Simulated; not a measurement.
## MoSe2 (P6_3/mmc): ε0 across the axis, mean against volume, fitted and tested on a withheld row

The database entry behind the starting cell has ideal inner coordinates that were not refined, so it need not match the best structure at ambient conditions.

System: MoSe2 (P6_3/mmc), 4 Se and 2 Mo in the cell. From the study “Phonons of MoSe2 (P6_3/mmc) against volume”.

Method: DFT LDA, scalar-relativistic, plane waves, PAW; PAW set soft_1. Settings shared by all rows: cutoff 420 eV. The PAW files were made for PBE; the program adapts parts of them to the functional of the run, but their partial waves stay those of PBE, an approximation that was not tested in this session. Only the zone centre was solved, so an instability at another wavevector cannot show here.

Each row is one cell with its response, relaxed at fixed volume as far as symmetry leaves anything free; energies are extrapolated to zero smearing, and E0 is that at rest; the axis is the Cartesian z axis of the cell; shape and atoms are relaxed in each cell where symmetry leaves them free.

Computed values, one withheld:

```
volume (Å³/atom)  ε0 across the axis, mean
          17.464                    18.598
          17.852                    18.343
           18.24                    18.094
          18.628                    17.850
          19.016                    17.602
           19.21                         ?
          19.404                    17.344
          19.792                    17.079
           20.18                    16.798
          20.569                    16.505
```

**Question.** What ε0 across the axis, mean should the row at volume = 19.21 Å³/atom hold? Fit a suitable law to the other rows.

**Law.** No simple law fixes how ε0 follows the volume; over a few percent its logarithm is smooth, so a cubic in u = ln(V/19.21) is fitted. In symbols, ln ε0 = c0 + c1 u + c2 u² + c3 u³.

**Fit.** Least squares on 9 rows gives c0 = 2.86068, c1 = -0.72489, c2 = -1.23631 and c3 = -5.25275.

```
volume (Å³/atom)   ln ε0  computed      fit  computed − fit
          17.464  2.9231    18.598  18.5984         -0.0004
          17.852  2.9092    18.343  18.3430          0.0000
           18.24  2.8956    18.094  18.0953         -0.0013
          18.628  2.8820    17.850  17.8493          0.0007
          19.016  2.8680    17.602  17.6003          0.0017
          19.404  2.8532    17.344  17.3443         -0.0003
          19.792  2.8378    17.079  17.0782          0.0008
           20.18  2.8213    16.798  16.7994         -0.0014
          20.569  2.8037    16.505  16.5052         -0.0002
```

At u = 0 the slope d ln ε0 / d ln V is -0.725, so ε0 falls as the cell expands.

**Prediction.** At volume = 19.21 Å³/atom, the fit gives ln ε0 = 2.8607, so the law predicts 17.4734. The computed value is 17.477, 0.0036 above the prediction (under 0.1 % of it). The row lies between fitted rows, so this is an interpolation.

Measured cost of this study's runs, whether or not they are used above (LDA, MoSe2, 6 atoms, cutoff 420 eV), all on 8 threads of Arm Neoverse V1, shared host:

| run | k-mesh | runs | wall time |
| --- | --- | --- | --- |
| cell relaxation | 9×9×2 | 1 | 11 s |
| cell relaxation | 12×12×3 | 10 | 4.7 to 15 s each |
| DFPT phonons and Raman tensors | 12×12×3 | 1 | 19 min |
| DFPT phonons | 12×12×3 | 9 | 2.3 to 2.6 min each |

[Logs are printed without paths, hosts, clocks, repeated set-up lines and the standing remarks that a program may print on its own settings, such as how far it seeks lower states.]

[Hosts, paths, dates, database ids (printed as entryN), source tags and the programs' standing remarks are cut or masked in the printed files.]
